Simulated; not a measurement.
**Sharvin conductance of Ta (Im-3m)**

Wanted: the ballistic conductance of Ta (Im-3m) along low-index directions, as a figure of merit for narrow wires.

Program: an electronic-structure code. Level of theory: plane-wave DFT, PBE, PAW files; ballistic transport by layer matching (Landauer), zero bias. Results are calculated unless marked as measured.

**1. The structure**

It takes space group Im-3m (No. 229, cubic). Conventional cell: a = 3.303 Å, b = 3.303 Å, c = 3.303 Å, α = 90.00°, β = 90.00°, γ = 90.00°. Ta has 8 Ta at 2.86 Å nearest.

**2. The bulk crystal**

A single point of the primitive cell comes first: the pressure and the density of states show where the cell and the Fermi level stand, and the states by energy give velocity sums over the whole Fermi surface.

input.yaml reads:

```yaml
crystal:
  lattice:
    - [-1.65128, 1.65128, 1.65128]
    - [1.65128, -1.65128, 1.65128]
    - [1.65128, 1.65128, -1.65128]
  atoms:
    - { symbol: Ta, position: [0.0, 0.0, 0.0] }
hamiltonian:
  xc: pbe
scf:
  occupations: { method: fermi_dirac, width: 0.1 }
kpoints:
  mp_grid: { grid: [17, 17, 17] }
output:
  states_by_energy: { minimum_broadening: 0.025 }
  dos: { projected: false, e_range: [-8, 6], de: 0.05 }
  forces: true
  stress: true
  write_potential: true
  write_density: true
  volumetric_format: npy
  elf: true
```

Launch:

```console
$ dft run input.yaml --threads 4 --pin off --max-ram 15360MiB --backend cpu --events-out ev --progress --plain --runs-dir out
```

Numbers of over 12 decimals in the logs are rounded to 6 here.

Output:

```text
Engine: dft, x86_64-unknown-linux-gnu
Pseudopotentials: kind: paw
Pseudopotential: Ta, paw, valence charge 13, recommended cutoff 420 eV (normal), Ta.paw
Functional definition: PBE
  parameter kappa = 0.804
  parameter beta = 0.066725
  exchange = pbe_x(kappa = kappa, mu = beta*pi^2/3)
  correlation = pbe_c(beta = beta)
Crystal: 1 atoms, lattice volume = 18.010 Å³
Basis set: ecut = 420 eV, 369 PW (Γ), exchange–correlation on 40×40×40 points (8 copies of the dense FFT grid, shifted against one another)
Bands: 11, of which v1, the nominal top of the filled ones, is band 7 counted from 1 (6 counted from 0)
Symmetry: 48 space group operations
Space group: Im-3m (ITA 229), of the structure as read, at distance tolerance 2.6e-5 Å
k-points: 165 of 4913
Non-local potential: Ta, projectors of the file, l = 0: 3, l = 1: 2, l = 2: 2, l = 3: 1
PAW form: soft (Blöchl's): semilocal exchange-correlation on the pseudo side does not see the compensation charge
PAW one-centre angular grid: Ta, 590 points (default); XC on 64 Gauss nodes
Initial density: superposition of atomic densities (neutral atoms: chi_scale 0, normalization atom), corrected by the library's trained network
Initial wavefunctions: pseudopotential atomic-orbital guess
Functional: x = pbe(κ = 0.804, μ = 0.219515), c = pbe(β = 0.066725)
SCF iter   1: F=—  HF=-9932.270466 eV  |F-HF|=—  |Δ(HF+E_count)|=         —  Δρ=2.09e-3  dr2=2.07e-4  ethr=1.77e-3  ⟨swp⟩=5.1  Hψ=10189  notcnv=0
preconditioner: auto → none  [metal: Δε(μ)=0.025 eV  Ē_g=8.323 eV  σ=0.100 eV  W_gap=0.06  n_scr=0 (ndim 8)  ℏωp=19.6 eV  f_vac=0.000  D(μ)=1.30/eV (n_scr^D=12)]
SCF iter   2: F=—  HF=-9932.270349 eV  |F-HF|=—  |Δ(HF+E_count)|=   1.17e-4  Δρ=9.92e-4  dr2=4.75e-5  ethr=1.59e-6  ⟨swp⟩=2.2  Hψ=4006  notcnv=0
SCF iter   3: F=—  HF=-9932.270421 eV  |F-HF|=—  |Δ(HF+E_count)|=   7.15e-5  Δρ=1.49e-4  dr2=9.44e-7  ethr=3.65e-7  ⟨swp⟩=2.1  Hψ=2212  notcnv=0
iter 4 did not close the SCF: its close was put off for the readings that it lacked (scf_convergence_deferred on its scf_iter line)
SCF iter   4: F=-9932.270421 eV  HF=-9932.270421 eV  |F-HF|=2.28e-8  |Δ(HF+E_count)|=   6.65e-7  Δρ=3.40e-5  dr2=5.93e-8  ethr=7.26e-9  ⟨swp⟩=2.0  Hψ=2863  notcnv=0
iter 5 did not close the SCF: its close was put off for the readings that it lacked (scf_convergence_deferred on its scf_iter line)
SCF iter   5: F=-9932.270421 eV  HF=-9932.270421 eV  |F-HF|=2.19e-9  |Δ(HF+E_count)|=   1.71e-8  Δρ=9.98e-6  dr2=4.78e-9  ethr=4.56e-10  ⟨swp⟩=1.4  Hψ=1959  notcnv=0
SCF iter   6: F=-9932.270421 eV  HF=-9932.270421 eV  |F-HF|=5.46e-12  |Δ(HF+E_count)|=   1.70e-9  Δρ=2.69e-7  dr2=4.95e-12  ethr=3.68e-11  ⟨swp⟩=5.2  Hψ=8683  notcnv=0
SCF 1 converged in 6 iterations: F = -9932.270421 eV  dr2 = 4.95e-12
  greatest PAW one-centre occupation: 0.999 electrons in one spin orbital (limit 2), on the Ta atom at site 0 (counted from 0), in its partial waves of l = 0
NSCF: frozen V_eff on 8 k-points
SCF converged after 6 iterations
Free energy (F): -9932.270421 eV
Harris-Foulkes:  -9932.270421 eV  (|F-HF|=5.46e-12)
Internal energy: -9932.227519 eV  (E = F + TS)
E sigma→0 (E₀):  -9932.248970 eV
Entropy (-TS):   -0.042903 eV (-42.903 meV/atom)
Fermi energy:    18.653736 eV
--- Per-component energies (eV) ---
  E_band       = -103.250133
  E_kinetic    = 366.215076
  E_local      = -547.445578  (includes V_loc(G=0)·N_el)
  E_nonlocal   = 14.909698
  E_hartree    = 190.150163
  E_xc         = -218.547775
  E_vxc        = -204.166889  (∫ρ·V_xc dr)
  E_paw        = -8396.697821  (= ΣΔE_a)
  E_vpaw       = -113.062885  (= ΣTr[D̂ρ^β])
  E_aug_tail   = 0.000163  (compensation charges beyond the density's cutoff)
  E_ewald      = -1340.811443
  E_smearing   = -0.042903  (= −TS)
  E_closure    = 0.000000  (closes the sum)
  Σ components = -9932.270421   (vs F -9932.270421, Δ=0.00e0)
--- Forces (eV/Å), atoms counted from 1 ---
  atom   1  Ta     0.00000000     0.00000000     0.00000000
  max |Σ_I F_I| component: 2.47e-32 eV/Å
--- Stress (GPa, compression-positive) ---
        3.199941       0.000000       0.000000
        0.000000       3.199941      -0.000000
        0.000000       0.000000       3.199941
  P = ⅓ Tr σ = 3.1999 GPa (31.999 kbar)
--- Band table (eV; the first three rows and the last of 165) ---
  k-point 0: bands = [... 3 lower, -14.3775, 10.7430, 19.3784, 19.3784, 19.3784, 22.6531, 22.6531, 33.2632]
  k-point 1: bands = [... 3 lower, -14.3777, 10.8972, 19.2771, 19.3496, 19.5303, 22.4861, 22.6531, 33.4031]
  k-point 2: bands = [... 3 lower, -14.3784, 11.3421, 19.0009, 19.2247, 19.9806, 22.1532, 22.6628, 33.7491]
  k-point 164: bands = [... 3 lower, -15.1909, 14.8789, 14.8975, 24.9517, 24.9517, 25.4039, 26.9838, 27.8702]
```

Elapsed: 20 s, on 4 threads of AMD EPYC 9R45, shared host; peak memory 0.92 GiB.

This step gave:

```yaml
free_energy: -9932.2704 eV
energy_at_zero_smearing: -9932.2490 eV
fermi_energy: 18.65 eV
pressure: 3.200 GPa
```

The density of states has structure finer than the step of the table below, so its rows give means over 0.5 eV, whole bins alone (the curve runs from -8 to 4.6 eV). Peaks (eV: height): -2.90: 1.25, -1.40: 2.83, -0.25: 2.17.

Cut short of the highest computed levels, where the bands run out. Density of states against energy, zero at the Fermi level; means over each step:

```tsv
energy (eV)	density of states (states/eV a cell)
-7.5	0.0371
-7.0	0.0634
-6.5	0.0879
-6.0	0.115
-5.5	0.151
-5.0	0.205
-4.5	0.390
-4.0	0.638
-3.5	0.781
-3.0	1.08
-2.5	0.669
-2.0	0.361
-1.5	1.67
-1.0	1.41
-0.5	1.54
0.0	1.43
0.5	0.759
1.0	0.314
1.5	0.283
2.0	0.560
2.5	0.749
3.0	0.891
3.5	1.10
4.0	1.13
```

ELF in the ac plane of the conventional cell at fractional y = 0.000, with atoms of Ta within 0.2 Å of it. It is the smooth field of the valence electrons, not physical close to the nuclei.

Values, 14 rows by 14 columns, each cell a mean:
```
0.26 0.46 0.66 0.54 0.27 0.20 0.33 0.40 0.30 0.18 0.33 0.61 0.65 0.42
0.58 0.64 0.65 0.46 0.25 0.25 0.39 0.46 0.36 0.22 0.27 0.53 0.69 0.65
0.64 0.60 0.48 0.30 0.24 0.35 0.47 0.52 0.45 0.30 0.24 0.35 0.53 0.61
0.35 0.32 0.27 0.25 0.32 0.44 0.51 0.53 0.50 0.40 0.29 0.24 0.27 0.33
0.18 0.20 0.24 0.33 0.42 0.48 0.49 0.49 0.50 0.47 0.40 0.30 0.22 0.18
0.27 0.31 0.39 0.47 0.50 0.49 0.45 0.43 0.46 0.50 0.50 0.45 0.36 0.30
0.38 0.41 0.48 0.53 0.52 0.47 0.42 0.40 0.43 0.49 0.53 0.52 0.46 0.40
0.31 0.34 0.42 0.49 0.51 0.48 0.44 0.42 0.45 0.49 0.51 0.47 0.39 0.33
0.18 0.21 0.28 0.38 0.46 0.49 0.48 0.47 0.49 0.48 0.44 0.35 0.25 0.20
0.27 0.25 0.22 0.25 0.35 0.46 0.51 0.52 0.50 0.42 0.32 0.24 0.25 0.27
0.57 0.53 0.40 0.27 0.25 0.38 0.49 0.53 0.47 0.33 0.25 0.30 0.46 0.54
0.65 0.68 0.62 0.40 0.22 0.28 0.42 0.48 0.39 0.24 0.27 0.48 0.65 0.66
0.36 0.54 0.68 0.53 0.25 0.21 0.34 0.41 0.31 0.20 0.32 0.60 0.64 0.46
0.09 0.36 0.65 0.57 0.27 0.18 0.31 0.38 0.27 0.18 0.35 0.64 0.58 0.26
```
Columns run along a (3.3 Å), rows up along c (3.3 Å), edges of the conventional cell, whose origin can differ from the input's. Atoms in or near the plane, at fractional coordinates: Ta at (0.00, 0.00).

Electrostatic potential energy in the ac plane of the conventional cell at fractional y = 0.000, with atoms of Ta within 0.2 Å of it. With pseudopotentials it is smooth inside the atoms' cores, unlike the true potential.

Ten even steps from '_' (-58 eV) to '@' (21 eV), each cell a mean:
```
____--++##@@@@@@@@%%##++::__
..::==**%%@@@@@@@@@@##**--::
==++**##@@@@@@@@@@@@%%##**++
####%%%%@@@@@@@@@@@@@@%%####
%%%%@@@@@@@@@@@@@@@@@@@@@@%%
@@@@@@@@@@@@@@@@@@@@@@@@@@@@
@@@@@@@@@@@@@@@@@@@@@@@@@@@@
@@@@@@@@@@@@@@@@@@@@@@@@@@@@
@@@@@@@@@@@@@@@@@@@@@@@@@@@@
####%%@@@@@@@@@@@@@@@@@@%%##
++**##%%@@@@@@@@@@@@%%##**++
::--++##%%@@@@@@@@@@%%**==--
____--**##@@@@@@@@%%##++::__
____::++##@@@@@@@@%%##==..__
```
Columns run along a (3.3 Å; values clipped at the 3rd and 97th percentile), rows up along c (3.3 Å), edges of the conventional cell, whose origin can differ from the input's. Atoms in or near the plane, at fractional coordinates: Ta at (0.00, 0.00).

Valence density in the ac plane of the conventional cell at fractional y = 0.000, with atoms of Ta within 0.2 Å of it. It is the smooth field of the valence electrons, not physical close to the nuclei.

Ten even steps from '0' (0.2 e/Å³) to '9' (4.4 e/Å³), each cell a mean:
```
99831000001599
98620000001379
54210000000135
11000000000011
00000000000000
00000000000000
00000000000000
00000000000000
00000000000000
10000000000001
43200000000123
87520000000268
99730000001489
79841000001599
```
Columns run along a (3.3 Å), rows up along c (3.3 Å), edges of the conventional cell, whose origin can differ from the input's. Atoms in or near the plane, at fractional coordinates: Ta at (0.00, 0.00).

The pressure of 3.2 GPa shows that this functional would expand the cell, by an amount that the stiffness sets; the lattice is kept as given.

**3. Current along the normal of (100)**

The cell is set up so that its first two vectors span the (100) plane. A perfect crystal passes every channel, so the count of right-moving states at the Fermi level is the result. The mesh across the current, 26×26, is finer than the density's, because channels open and close sharply across the zone. Energies from -0.27 to 0.27 eV in steps of 0.036 eV cover the slope of the Fermi function at 300 K, so the program can form a conductance.

System of this step: Ta. It takes space group Im-3m (No. 229, cubic). Conventional cell: a = 3.303 Å, b = 3.303 Å, c = 3.303 Å, α = 90.00°, β = 90.00°, γ = 90.00°. Ta has 8 Ta at 2.86 Å nearest. built on the (1 0 0) plane.

input.yaml reads:

```yaml
crystal:
  lattice:
    - [3.30256, 0.0, 0.0]
    - [0.0, 3.30256, 0.0]
    - [0.0, 0.0, 3.30256]
  atoms:
    - { symbol: Ta, position: [0.0, 0.0, 0.0] }
    - { symbol: Ta, position: [0.5, 0.5, 0.5] }
hamiltonian:
  xc: pbe
scf:
  occupations: { method: fermi_dirac, width: 0.1 }
kpoints:
  mp_grid: { grid: [12, 12, 12] }
output:
  transmission:
    leads: [[0, 0]]
    kmesh: [26, 26]
    e_range: [-0.27, 0.27]
    de: 0.036
```

Output:

```text
[...]
Crystal: 2 atoms, lattice volume = 36.021 Å³
Basis set: ecut = 420 eV, 739 PW (Γ)
Bands: 17, of which v1, the nominal top of the filled ones, is band 13 counted from 1 (12 counted from 0)
Symmetry: 96 space group operations
[...]
k-points: 84 of 1728
[...]
SCF iter   1: F=—  HF=-19864.537574 eV  |F-HF|=—  |Δ(HF+E_count)|=         —  Δρ=2.09e-3  dr2=3.82e-4  ethr=1.77e-3  ⟨swp⟩=5.0  Hψ=6266  notcnv=0
[...]
SCF iter   6: F=-19864.538317 eV  HF=-19864.538317 eV  |F-HF|=1.16e-10  |Δ(HF+E_count)|=   1.85e-8  Δρ=1.01e-6  dr2=1.59e-10  ethr=2.30e-10  ⟨swp⟩=1.0  Hψ=4281  notcnv=0
SCF 1 converged in 6 iterations: F = -19864.538317 eV  dr2 = 1.59e-10
[...]
transmission: 55 of 525 steps passed
transmission: 105 of 525 steps passed
[...]
transmission: 525 of 525 steps passed
SCF converged after 6 iterations
Free energy (F): -19864.538317 eV
[...]
Internal energy: -19864.450629 eV  (E = F + TS)
E sigma→0 (E₀):  -19864.494473 eV
Entropy (-TS):   -0.087688 eV (-43.844 meV/atom)
Fermi energy:    18.654479 eV
[...]
--- Band table (eV; the first three rows and the last of 84) ---
  k-point 0: bands = [... 9 lower, 14.8375, 14.8375, 19.3789, 19.3789, 19.3789, 22.6535, 22.6535, 25.4870]
  k-point 1: bands = [... 9 lower, 14.9207, 14.9567, 19.3556, 19.3556, 19.4525, 22.3866, 22.7433, 24.5870]
  k-point 2: bands = [... 9 lower, 15.1694, 15.2750, 19.3066, 19.3066, 19.6720, 21.6820, 22.9966, 23.3156]
  k-point 83: bands = [... 9 lower, 17.4127, 17.4127, 17.4127, 17.4127, 17.4127, 23.7426, 23.7426, 23.7426]
--- Transmission ---
  basis      : 97 plane waves across, 5 finite elements along
  points     : 105, standing for a mesh of 26 x 26
  filling    : by the input's occupations and mesh, since the crystals that have channels conduct as metals do. If one of these is a semiconductor, that mesh has misplaced its level
  energies   : 16 from -0.270000 to 0.270000 eV about the Fermi level, 0.036000 eV apart; the leads are filled to 0.000000 eV, and channels, transmission and decay are at 0.018000 eV
  crystal 0  : Ta2, at the sites [0, 0], period 3.3026 Å: whole cells are its period
    offset         : up to 0.0000 Å between an atom of the period and one for which it stands
    filled         : 18.9 meV over the level at which it is neutral
    channels       : 2.477811e0 a spin
    conductance    : 1.7862e15 S/m² at 300 K; may be off by some 0.0 % by where its bands' edges are placed, 2.9 % from the k-mesh, 1.3 % from the distance to neutral
    slowest decay  : 0.0288 /Å at (0.3846, 0.3077)
```

Elapsed: 21 s, on 4 threads; peak memory 0.43 GiB.

Numbers from this step:

| Quantity | Value |
| --- | --- |
| free energy | -19864.5383 eV |
| energy at zero smearing | -19864.4945 eV |
| cell area | 10.91 Å² |
| ballistic conductance of the lead | 1.79e15 S/m² |
| estimated errors of the lead's conductance | 0, 2.9, 1.3 % (band edges, k-mesh, distance from neutral) |
| lead conductance per cell | 2.514 G₀ |

Per spin. Table of open channels, zone mean, lead by energy, zero at the Fermi level:

```tsv
energy (eV)	open channels, zone mean, lead
-0.270	3.05
-0.234	3.00
-0.198	2.93
-0.162	2.82
-0.126	2.79
-0.090	2.69
-0.054	2.59
-0.018	2.54
0.018	2.48
0.054	2.43
0.090	2.35
0.126	2.26
0.162	2.21
0.198	2.19
0.234	2.10
0.270	2.01
```

Open channels over k1 and k2. At -0.0180 eV from the Fermi level (the log's summary may quote the solved energy on the other side of it).

Ten even steps from '_' (0.00) to '@' (5.00):
```
==========::====**%%%%%%%%%%%%%%%%%%**====::========
==========::__==****%%%%%%%%%%%%%%****==__::========
========::::__::****%%@@@@@@@@@@%%****::__::::======
======::::__::::::**@@@@@@@@@@@@@@**::::::__::::====
==::::::__::::::::==**@@@@@@@@@@**==::::::::__::::::
====____::::::::====**************====::::::::____==
======::::::::======**************======::::::::====
==******::::======******************======::::******
%%%%******======**********************======******%%
%%%%%%%%@@************::::::::::************@@%%%%%%
%%%%%%@@@@@@********::::::::::::::********@@@@@@%%%%
%%%%%%@@@@@@********::::::::::::::********@@@@@@%%%%
%%%%%%@@@@@@********::::::::::::::********@@@@@@%%%%
%%%%%%@@@@@@********::::::::::::::********@@@@@@%%%%
%%%%%%@@@@@@********::::::::::::::********@@@@@@%%%%
%%%%%%%%@@************::::::::::************@@%%%%%%
%%%%******======**********************======******%%
==******::::======******************======::::******
======::::::::======**************======::::::::====
====____::::::::====**************====::::::::____==
==::::::__::::::::==**@@@@@@@@@@**==::::::::__::::::
======::::__::::::**@@@@@@@@@@@@@@**::::::__::::====
========::::__::****%%@@@@@@@@@@%%****::__::::======
==========::__==****%%%%%%%%%%%%%%****==__::========
==========::====**%%%%%%%%%%%%%%%%%%**====::========
==================%%%%%%%%%%%%%%%%%%================
```
Columns: k1 (b1) from -0.5 to 0.462; rows upwards: k2 (b2) from -0.5 to 0.462.

K parallel (0, 0); listed up to 1.5 Å⁻¹. Im kz of the slowest decaying states against energy, zero at the Fermi level:

```tsv
energy (eV)	decay 1 (Å⁻¹)	decay 2 (Å⁻¹)	decay 3 (Å⁻¹)	decay 4 (Å⁻¹)
-0.270	0.367	0.568	0.575	0.967
-0.234	0.367	0.559	0.565	0.964
-0.198	0.368	0.550	0.555	0.960
-0.162	0.369	0.541	0.544	0.956
-0.126	0.370	0.531	0.533	0.952
-0.090	0.371	0.521	0.522	0.948
-0.054	0.372	0.510	0.511	0.945
-0.018	0.372	0.499	0.501	0.941
0.018	0.373	0.487	0.490	0.937
0.054	0.374	0.474	0.478	0.933
0.090	0.374	0.461	0.466	0.929
0.126	0.375	0.448	0.454	0.925
0.162	0.375	0.435	0.441	0.921
0.198	0.376	0.421	0.427	0.917
0.234	0.376	0.406	0.413	0.913
0.270	0.377	0.391	0.397	0.909
```

The program's largest error estimate for it is 2.9 %, from the k-mesh.

By hand: G/A = G0 N/A = 7.748×10⁻⁵ S × 2.514 / 10.91×10⁻²⁰ m² = 1.79×10¹⁵ S/m², with N the thermal mean of the channels per spin.

(Part 1 of 3 ends here.)

[Logs are printed without paths, hosts, clocks, repeated set-up lines and the standing remarks that a program may print on its own settings, such as how far it seeks lower states.]

[Hosts, paths, dates, database ids (printed as entryN), source tags and the programs' standing remarks are cut or masked in the printed files.]
